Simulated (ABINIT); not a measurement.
**How slowly RPA converges: CdCl2 (P-4m2)**

How does the RPA correlation energy of CdCl2 (P-4m2) approach its basis limit?

Calculated with ABINIT 10.8.3; LDA and many-body steps on it, plane waves.

### 1. Starting point

Symmetry: P-4m2, No. 115, tetragonal system. Conventional cell: a = 4.077 Å, b = 4.077 Å, c = 5.347 Å, α = 90.00°, β = 90.00°, γ = 90.00°. Cd has 4 Cl at 2.49 Å nearest. Nearest to Cl lie 2 Cd at 2.49 Å. Farther neighbours and most contacts between anions are not listed.

The cell and positions are those that the Materials Project relaxed with its own functionals (PBE, PBE+U or r2SCAN), kept fixed.

### 2. Empty states on the mesh, 2×2×2 mesh, 310 bands

This step: ABINIT 10.8.3; DFT, LDA, plane waves, norm-conserving pseudopotentials.

The sums over transitions need many empty states on a uniform mesh; this step solves for them.

run.abi reads:

```
acell 3*1.0 Angstrom
rprim 
  4.077075690000 0.000000000000 0.000000000000
  0.000000000000 4.077075690000 0.000000000000
  0.000000000000 0.000000000000 5.346555530000
ntypat 2
znucl 48 17
natom 3
typat 1 2 2
xred 
  0.500000000000 0.500000000000 0.500000000000
  0.000000000000 0.500000000000 0.231148640000
  0.500000000000 0.000000000000 0.768851360000
pp_dirpath "pseudos"
pseudos "Cd.upf, Cl.upf"
ecut 47
ngkpt 2 2 2
nshiftk 1
shiftk 0 0 0
kptopt 1
chksymbreak 0
iscf -2
irdden 1
istwfk *1
nband 310
nbdbuf 28
tolwfr 1e-09
nstep 60
prtvol 0
indata_prefix "in"
outdata_prefix "out"
tmpdata_prefix "tmp"
```

Command:

```console
$ OMP_NUM_THREADS=1 mpirun -n 4 abinit run.abi > log
```

Numbers of over 12 decimals in the logs are rounded to 6 here.

Output:

```text
.Version 10.8.3 of ABINIT. v10.8.2 released Aug 2026.

 Symmetries : space group P-4 m 2 (#115); Bravais tP (primitive tetrag.)
[... echo of the input left out ...]
== DATASET  1 ==================================================================
-   mpi_nproc: 4, omp_nthreads: 1 (-1 if OMP is not activated)

--- !DatasetInfo
iteration_state: {dtset: 1, }
dimensions: {natom: 3, nkpt: 6, mband: 310, nsppol: 1, nspinor: 1, nspden: 1, mpw: 9248, }
cutoff_energies: {ecut:  47.0, pawecutdg:  -1.0, }
electrons: {nelect:   3.40000000E+01, charge:   0.00000000E+00, occopt:   1.00000000E+00, tsmear:   1.00000000E-02, }

 Real(R)+Recip(G) space primitive vectors, cartesian coordinates (Bohr,Bohr^-1):
 R(1)=  7.7045564  0.0000000  0.0000000  G(1)=  0.1297933  0.0000000  0.0000000
 R(2)=  0.0000000  7.7045564  0.0000000  G(2)=  0.0000000  0.1297933  0.0000000
 R(3)=  0.0000000  0.0000000 10.1035257  G(3)=  0.0000000  0.0000000  0.0989754
 Unit cell volume ucvol=  5.9974720E+02 bohr^3
 Angles (23,13,12)=  9.00000000E+01  9.00000000E+01  9.00000000E+01 degrees

 getcut: wavevector=  0.0000  0.0000  0.0000  ngfft=  48  48  64
         ecut(hartree)=     47.000   => boxcut(ratio)=   2.01874

--- Pseudopotential description ------------------------------------------------
- Cd Generated using ONCVPSP code by D. R. Hamann
- 48.00000  20.00000  180309                  znucl, zion, pspdat
12 -1012 2 -1 1336                            pspcod,pspxc,lmax,lloc,mmax
     nproj     2     2     2
  pspatm : epsatm=   23.37058476
         --- l  ekb(1:nproj) -->
             0   94.865817    3.943170
             1    8.821348    1.309255
             2    2.251838   -0.763126
 pspatm: atomic psp has been read  and splines computed

- Cl Generated using ONCVPSP code by D. R. Hamann
- 17.00000   7.00000  180309                  znucl, zion, pspdat
12 -1012 2 -1 1016                            pspcod,pspxc,lmax,lloc,mmax
     nproj     2     2     2
  pspatm : epsatm=    8.88507506
         --- l  ekb(1:nproj) -->
[...]
pspatm: atomic psp has been read  and splines computed

--------------------------------------------------------------------------------

================================================================================
 prteigrs : about to open file out_EIG
 Non-SCF case, kpt    1 (  0.00000  0.00000  0.00000), residuals and eigenvalues=
  7.98E-10  6.92E-10  4.43E-10  6.33E-10  2.65E-10  3.53E-11  4.06E-10  4.54E-10
  5.91E-10  2.23E-10  9.47E-10  3.74E-10  3.93E-10  5.35E-10  4.09E-10  3.57E-10
  5.04E-10  4.77E-10  1.71E-10  4.01E-10  2.21E-10  3.37E-10  1.87E-10  2.36E-10
[...]
6.94E-05  2.49E-04  2.67E-04  1.51E-03  1.25E-03  1.22E-03
 -3.6780E+00 -2.2514E+00 -2.2505E+00 -2.2505E+00 -4.9035E-01 -4.7495E-01
 -2.4296E-01 -2.4296E-01 -2.3437E-01 -2.3127E-01 -2.2602E-01 -9.1284E-02
[...]
4.4503E+00  4.4560E+00  4.4783E+00  4.4978E+00  4.5217E+00  4.5225E+00
  4.5241E+00  4.5264E+00  4.5513E+00  4.5723E+00
 prteigrs : prtvol=0 or 1, do not print more k-points.

--- !ResultsGS
iteration_state: {dtset: 1, }
comment   : Summary of ground state results
lattice_vectors:
- [  7.7045564,   0.0000000,   0.0000000, ]
- [  0.0000000,   7.7045564,   0.0000000, ]
- [  0.0000000,   0.0000000,  10.1035257, ]
lattice_lengths: [   7.70456,    7.70456,   10.10353, ]
lattice_angles: [ 90.000,  90.000,  90.000, ] # degrees, (23, 13, 12)
lattice_volume:   5.9974720E+02
convergence: {deltae:  0.000E+00, res2:  0.000E+00, residm:  9.968E-10, diffor:  0.000E+00, }
etotal    :  -2.08188548E+02
entropy   :   0.00000000E+00
fermie    :   5.08637623E-04
cartesian_stress_tensor: null
pressure_GPa: null
xred      :
- [  5.0000E-01,   5.0000E-01,   5.0000E-01, Cd]
- [  0.0000E+00,   5.0000E-01,   2.3115E-01, Cl]
- [  5.0000E-01,   0.0000E+00,   7.6885E-01, Cl]
cartesian_forces: null
force_length_stats: {min: null, max: null, mean: null, }

 Integrated electronic density in atomic spheres:
 ------------------------------------------------
 Atom  Sphere_radius  Integrated_density
[...]
================================================================================

 ----iterations are completed or convergence reached----

 Mean square residual over all n,k,spin=   40.176E-11; max=  99.681E-11
 reduced coordinates (array xred) for    3 atoms
[...]
0.000000000000      0.500000000000      0.231148640000
       0.500000000000      0.000000000000      0.768851360000

 cartesian coordinates (angstrom) at end:
    1      2.038538     2.038538     2.673278
    2      0.000000     2.038538     1.235849
    3      2.038538     0.000000     4.110706
 length scales=  1.889726125908  1.889726125908  1.889726125908 bohr
              =  1.000000000000  1.000000000000  1.000000000000 angstroms
 prteigrs : about to open file out_EIG
 Eigenvalues (hartree) for nkpt=   6  k points:
 kpt#   1, nband=310, wtk=  0.12500, kpt=  0.0000  0.0000  0.0000 (reduced coord)
[...]
4.35423    4.35423    4.35692    4.36984    4.39039    4.39039    4.40359    4.40508
   4.40508    4.43488    4.43488    4.44739    4.45035    4.45597    4.47832    4.49782
   4.52168    4.52252    4.52412    4.52642    4.55131    4.57228
 prteigrs : prtvol=0 or 1, do not print more k-points.

== END DATASET(S) ==============================================================
================================================================================

 -outvars: echo values of variables after computation  --------
            nband         310
             nkpt           6
          spgroup         115
 [... the other variables as echoed above ...]

 Calculation completed.
```

The job ended after 23 min (4 MPI ranks of AMD EPYC 7571, shared host; peak memory 0.67 GiB).

This step gave:

```yaml
gap: 2.710 eV
k_of_the_valence_top: 0, 0, 0
k_of_the_conduction_bottom: 0, 0, 0
least_direct_gap: 2.710 eV
k_points_computed: 6
lowest_point_of_the_top_converged_band_above_the_valence_top: 115.0465 eV
```

On this mesh the gap is 2.710 eV.

The density comes from a self-consistent run that is not shown.

### 3. RPA energy: 2×2×2 mesh, 60 bands, screening to 43.5 eV

The RPA dielectric matrix is built and inverted for each q.

This step: RPA screening on LDA, plane waves, norm-conserving pseudopotentials.

Edit run.abi of step 2 so:

```diff
@@ -21,10 +21,15 @@
 chksymbreak 0
-iscf -2
-irdden 1
 istwfk *1
-nband 310
-nbdbuf 28
-tolwfr 1e-09
-nstep 60
-prtvol 0
+occopt 1
+irdwfk 1
+optdriver 3
+nband 60
+ecuteps 1.6
+inclvkb 2
+awtr 1
+symchi 1
+gwcalctyp 1
+nfreqre 0
+nfreqim 8
+gwrpacorr 1
 indata_prefix "in"
```

Output:

```text
.Version 10.8.3 of ABINIT. v10.8.2 released Aug 2026.

 Symmetries : space group P-4 m 2 (#115); Bravais tP (primitive tetrag.)
[... echo of the input left out ...]
== DATASET  1 ==================================================================
-   mpi_nproc: 4, omp_nthreads: 1 (-1 if OMP is not activated)

--- !DatasetInfo
iteration_state: {dtset: 1, }
dimensions: {natom: 3, nkpt: 6, mband: 60, nsppol: 1, nspinor: 1, nspden: 1, mpw: 9248, }
cutoff_energies: {ecut:  47.0, pawecutdg:  -1.0, }
electrons: {nelect:   3.40000000E+01, charge:   0.00000000E+00, occopt:   1.00000000E+00, tsmear:   1.00000000E-02, }

 SCREENING: Calculation of the susceptibility and dielectric matrices

 Based on a program developped by R.W. Godby, V. Olevano, G. Onida, and L. Reining.
 Incorporated in ABINIT by V. Olevano, G.-M. Rignanese, and M. Torrent.
.Using double precision arithmetic ; gwpc =  8

[... cell and pseudopotentials left out ...]
--------------------------------------------------------------------------------

 ==== K-mesh for the wavefunctions ====
 Number of points in the irreducible wedge :     6
[... list of points left out ...]
 Together with  8 symmetry operations and time-reversal symmetry
 yields     8 points in the full Brillouin Zone.

 ==== Q-mesh for the screening function ====
 Number of points in the irreducible wedge :     6
[... list of points left out ...]
 Together with  8 symmetry operations and time-reversal symmetry
 yields     8 points in the full Brillouin Zone.

 setmesh: FFT mesh size selected  =    30x   30x   40
          total number of points  =        36000

 vcoul_init : cutoff-mode = AUXILIARY_FUNCTION
 q-points for optical limit:   1
     1)      0.000010    0.000020    0.000030

- screening: taking advantage of time-reversal symmetry
- Maximum band index for partially occupied states nbvw = 17
- Remaining bands to be divided among processors   nbcw = 43
- Number of bands treated by each node ~10

 Number of electrons calculated from density =   34.0000; Expected =   34.0000
 average of density, n =  0.056691
 r_s =    1.6149
 omega_plasma =   22.9674 [eV]

 calculating chi0 at frequencies [eV] :
  1    0.000000E+00    0.000000E+00
  2    0.000000E+00    1.343289E+03
  3    0.000000E+00    2.404413E+02
[...]
8    0.000000E+00    3.079585E+00
  9    0.000000E+00    5.512287E-01

--------------------------------------------------------------------------------
  q-point number  1        q = ( 0.000000, 0.000000, 0.000000) [r.l.u.]
--------------------------------------------------------------------------------
[... chi0 elements left out ...]
  [... further frequencies ...]

 For q-point:  0.000010 0.000020 0.000030
  dielectric constant =   4.0030
  dielectric constant without local fields =   4.6334

  Average fulfillment of the sum rule on Im[epsilon] for q-point    1 :     39.29  [%]
[... wings left out ...]
  q-point number  2        q = ( 0.500000, 0.000000, 0.000000) [r.l.u.]
--------------------------------------------------------------------------------
[... chi0 elements left out ...]
  [... further frequencies ...]

  Average fulfillment of the sum rule on Im[epsilon] for q-point    2 :     45.17  [%]

 [... 4 further q-points ...]
```

Wall time 26 s (4 MPI ranks); peak memory 0.94 GiB; 1.7 min of CPU time.

This step gave:

```yaml
eps_infinity_with_local_fields_on_this_mesh_along_the_program_s_q_direction: 4.003
the_same_without_local_fields: 4.633
plasma_frequency: 22.97 eV
plane_waves_in_the_screening_matrix: 57
rpa_correlation_energy: -11.56 eV
```

Local fields lower ε∞ by 14 %. On a Γ-centred mesh this coarse the value itself is usually too large, while a short band sum pulls it down.

### 4. RPA energy: 2×2×2 mesh, 110 bands, screening to 70.7 eV

Edit run.abi of step 3 so:

```diff
@@ -25,4 +25,4 @@
 optdriver 3
-nband 60
-ecuteps 1.6
+nband 110
+ecuteps 2.6
 inclvkb 2
```

Output:

```text
.Version 10.8.3 of ABINIT. v10.8.2 released Aug 2026.

 Symmetries : space group P-4 m 2 (#115); Bravais tP (primitive tetrag.)
[... echo of the input left out ...]
== DATASET  1 ==================================================================
-   mpi_nproc: 4, omp_nthreads: 1 (-1 if OMP is not activated)

--- !DatasetInfo
iteration_state: {dtset: 1, }
dimensions: {natom: 3, nkpt: 6, mband: 110, nsppol: 1, nspinor: 1, nspden: 1, mpw: 9248, }
cutoff_energies: {ecut:  47.0, pawecutdg:  -1.0, }
electrons: {nelect:   3.40000000E+01, charge:   0.00000000E+00, occopt:   1.00000000E+00, tsmear:   1.00000000E-02, }

 SCREENING: Calculation of the susceptibility and dielectric matrices

 Based on a program developped by R.W. Godby, V. Olevano, G. Onida, and L. Reining.
 Incorporated in ABINIT by V. Olevano, G.-M. Rignanese, and M. Torrent.
.Using double precision arithmetic ; gwpc =  8

[... cell and pseudopotentials left out ...]
--------------------------------------------------------------------------------

 ==== K-mesh for the wavefunctions ====
 Number of points in the irreducible wedge :     6
[...]
- Number of bands treated by each node ~23

 Number of electrons calculated from density =   34.0000; Expected =   34.0000
 average of density, n =  0.056691
 r_s =    1.6149
 omega_plasma =   22.9674 [eV]

 calculating chi0 at frequencies [eV] :
  1    0.000000E+00    0.000000E+00
  2    0.000000E+00    1.343289E+03
  3    0.000000E+00    2.404413E+02
[...]
8    0.000000E+00    3.079585E+00
  9    0.000000E+00    5.512287E-01

--------------------------------------------------------------------------------
  q-point number  1        q = ( 0.000000, 0.000000, 0.000000) [r.l.u.]
--------------------------------------------------------------------------------
[... chi0 elements left out ...]
  [... further frequencies ...]

 For q-point:  0.000010 0.000020 0.000030
  dielectric constant =   4.0086
  dielectric constant without local fields =   4.6698

  Average fulfillment of the sum rule on Im[epsilon] for q-point    1 :     56.05  [%]
[... wings left out ...]
  q-point number  2        q = ( 0.500000, 0.000000, 0.000000) [r.l.u.]
--------------------------------------------------------------------------------
[... chi0 elements left out ...]
  [... further frequencies ...]

  Average fulfillment of the sum rule on Im[epsilon] for q-point    2 :     61.42  [%]

 [... 4 further q-points ...]
```

The job ended after 54 s (4 MPI ranks; peak memory 1.1 GiB).

This step gave:

- ε∞ with local fields, on this mesh, along the program's q direction: 4.009
- the same without local fields: 4.670
- plasma frequency: 22.97 eV
- plane waves in the screening matrix: 123
- RPA correlation energy: -19.56 eV

### 5. RPA energy: 2×2×2 mesh, 189 bands, screening to 108.8 eV

Edit run.abi of step 4 so:

```diff
@@ -25,4 +25,4 @@
 optdriver 3
-nband 110
-ecuteps 2.6
+nband 189
+ecuteps 4
 inclvkb 2
```

Output:

```text
.Version 10.8.3 of ABINIT. v10.8.2 released Aug 2026.

 Symmetries : space group P-4 m 2 (#115); Bravais tP (primitive tetrag.)
[... echo of the input left out ...]
== DATASET  1 ==================================================================
-   mpi_nproc: 4, omp_nthreads: 1 (-1 if OMP is not activated)

--- !DatasetInfo
iteration_state: {dtset: 1, }
dimensions: {natom: 3, nkpt: 6, mband: 189, nsppol: 1, nspinor: 1, nspden: 1, mpw: 9248, }
cutoff_energies: {ecut:  47.0, pawecutdg:  -1.0, }
[...]
[... chi0 elements left out ...]
  [... further frequencies ...]

 For q-point:  0.000010 0.000020 0.000030
  dielectric constant =   3.9961
  dielectric constant without local fields =   4.6807

  Average fulfillment of the sum rule on Im[epsilon] for q-point    1 :     70.90  [%]
[... wings left out ...]
  q-point number  2        q = ( 0.500000, 0.000000, 0.000000) [r.l.u.]
--------------------------------------------------------------------------------
[... chi0 elements left out ...]
  [... further frequencies ...]

  Average fulfillment of the sum rule on Im[epsilon] for q-point    2 :     74.96  [%]

 [... 4 further q-points ...]
```

Wall time 2.3 min (4 MPI ranks); peak memory 1.6 GiB; 9.1 min of CPU time.

This step gave:

| Property | Result |
| --- | --- |
| ε∞ with local fields, on this mesh, along the program's q direction | 3.996 |
| the same without local fields | 4.681 |
| plasma frequency | 22.97 eV |
| plane waves in the screening matrix | 229 |
| RPA correlation energy | -27.08 eV |

### 6. RPA energy: 2×2×2 mesh, 282 bands, screening to 144.2 eV

Edit run.abi of step 5 so:

```diff
@@ -25,4 +25,4 @@
 optdriver 3
-nband 189
-ecuteps 4
+nband 282
+ecuteps 5.3
 inclvkb 2
```

Output:

```text
.Version 10.8.3 of ABINIT. v10.8.2 released Aug 2026.

 Symmetries : space group P-4 m 2 (#115); Bravais tP (primitive tetrag.)
[... echo of the input left out ...]
== DATASET  1 ==================================================================
-   mpi_nproc: 4, omp_nthreads: 1 (-1 if OMP is not activated)

--- !DatasetInfo
iteration_state: {dtset: 1, }
dimensions: {natom: 3, nkpt: 6, mband: 282, nsppol: 1, nspinor: 1, nspden: 1, mpw: 9248, }
cutoff_energies: {ecut:  47.0, pawecutdg:  -1.0, }
[...]
[... chi0 elements left out ...]
  [... further frequencies ...]

 For q-point:  0.000010 0.000020 0.000030
  dielectric constant =   3.9885
  dielectric constant without local fields =   4.6829

  Average fulfillment of the sum rule on Im[epsilon] for q-point    1 :     79.08  [%]
[... wings left out ...]
  q-point number  2        q = ( 0.500000, 0.000000, 0.000000) [r.l.u.]
--------------------------------------------------------------------------------
[... chi0 elements left out ...]
  [... further frequencies ...]

  Average fulfillment of the sum rule on Im[epsilon] for q-point    2 :     82.08  [%]

 [... 4 further q-points ...]
```

The job ended after 5.1 min (4 MPI ranks; peak memory 2.2 GiB; 20 min of CPU time).

This step gave:

- ε∞ with local fields, on this mesh, along the program's q direction: 3.989
- the same without local fields: 4.683
- plasma frequency: 22.97 eV
- plane waves in the screening matrix: 351
- RPA correlation energy: -32.15 eV

### 7. RPA energy: 2×2×2 mesh, 110 bands, screening to 136.1 eV, 4 frequencies

Edit run.abi of step 6 so:

```diff
@@ -25,4 +25,4 @@
 optdriver 3
-nband 282
-ecuteps 5.3
+nband 110
+ecuteps 5
 inclvkb 2
@@ -32,3 +32,3 @@
 nfreqre 0
-nfreqim 8
+nfreqim 4
 gwrpacorr 1
```

Output:

```text
.Version 10.8.3 of ABINIT. v10.8.2 released Aug 2026.

 Symmetries : space group P-4 m 2 (#115); Bravais tP (primitive tetrag.)
[... echo of the input left out ...]
== DATASET  1 ==================================================================
-   mpi_nproc: 4, omp_nthreads: 1 (-1 if OMP is not activated)

--- !DatasetInfo
iteration_state: {dtset: 1, }
dimensions: {natom: 3, nkpt: 6, mband: 110, nsppol: 1, nspinor: 1, nspden: 1, mpw: 9248, }
cutoff_energies: {ecut:  47.0, pawecutdg:  -1.0, }
[...]
[... chi0 elements left out ...]
  [... further frequencies ...]

 For q-point:  0.000010 0.000020 0.000030
  dielectric constant =   3.9835
  dielectric constant without local fields =   4.6698

  Average fulfillment of the sum rule on Im[epsilon] for q-point    1 :     54.13  [%]
[... wings left out ...]
  q-point number  2        q = ( 0.500000, 0.000000, 0.000000) [r.l.u.]
--------------------------------------------------------------------------------
[... chi0 elements left out ...]
  [... further frequencies ...]

  Average fulfillment of the sum rule on Im[epsilon] for q-point    2 :     59.84  [%]

 [... 4 further q-points ...]
```

Wall time 79 s (4 MPI ranks); peak memory 1.3 GiB; 5.3 min of CPU time.

This step gave:

```yaml
eps_infinity_with_local_fields_on_this_mesh_along_the_program_s_q_direction: 3.983
the_same_without_local_fields: 4.670
plasma_frequency: 22.97 eV
plane_waves_in_the_screening_matrix: 311
rpa_correlation_energy: -22.64 eV
```

### 8. The rungs together

Times are wall times on 4 MPI ranks of AMD EPYC 7571, shared host, good to a factor of about two.

| bands | cutoff (eV) | plane waves | frequencies | E_c (eV/atom) | time |
| --- | --- | --- | --- | --- | --- |
| 60 | 43.5 | 57 | 8 | -3.854 | 26 s |
| 110 | 70.7 | 123 | 8 | -6.521 | 54 s |
| 189 | 108.8 | 229 | 8 | -9.028 | 2.3 min |
| 282 | 144.2 | 351 | 8 | -10.717 | 5.1 min |
| 110 | 136.1 | 311 | 4 | -7.545 | 79 s |

### 9. Results

```yaml
2x2x2_mesh_60_bands_screening_to_43p5_ev: -3.854 eV/atom
2x2x2_mesh_110_bands_screening_to_70p7_ev: -6.521 eV/atom
2x2x2_mesh_189_bands_screening_to_108p8_ev: -9.028 eV/atom
2x2x2_mesh_282_bands_screening_to_144p2_ev: -10.717 eV/atom
limit_by_the_two_highest_rungs: -13.93 eV/atom
```

**Reading.** Rows off the diagonal of bands and cutoff are checks and stay out of the ladder. The energy is still falling: −1.689 eV/atom over the last rung. A line in cutoff^(−3/2) puts the limit near -13.93 eV/atom, 30 % beyond the top rung; the pair below gives -11.79, so the estimate is rough. The value holds the valence electrons of these pseudopotentials alone, on one mesh; differences between structures converge far faster than the total.

[Paths, hosts, dates, memory and timing lines, banners, echoed tables and standing remarks are left out of the program output.]

[Logs are printed without paths, hosts, clocks, repeated set-up lines and the standing remarks that a program may print on its own settings, such as how far it seeks lower states.]

[Runs of the session that timed out or met a known fault of the program may be left out.]

[Hosts, paths, dates, database ids (printed as entryN), source tags and the programs' standing remarks are cut or masked in the printed files.]

[G0W0 gaps are taken among the corrected bands and points alone; a level outside them can change the order at an edge.]

[Where the unnamed code stands beside ABINIT at settings called matched, ABINIT's density can come from a denser mesh and the files from another edition; pairs whose starting gaps differed by over 0.03 eV were left out, so agreement reads better than it is.]
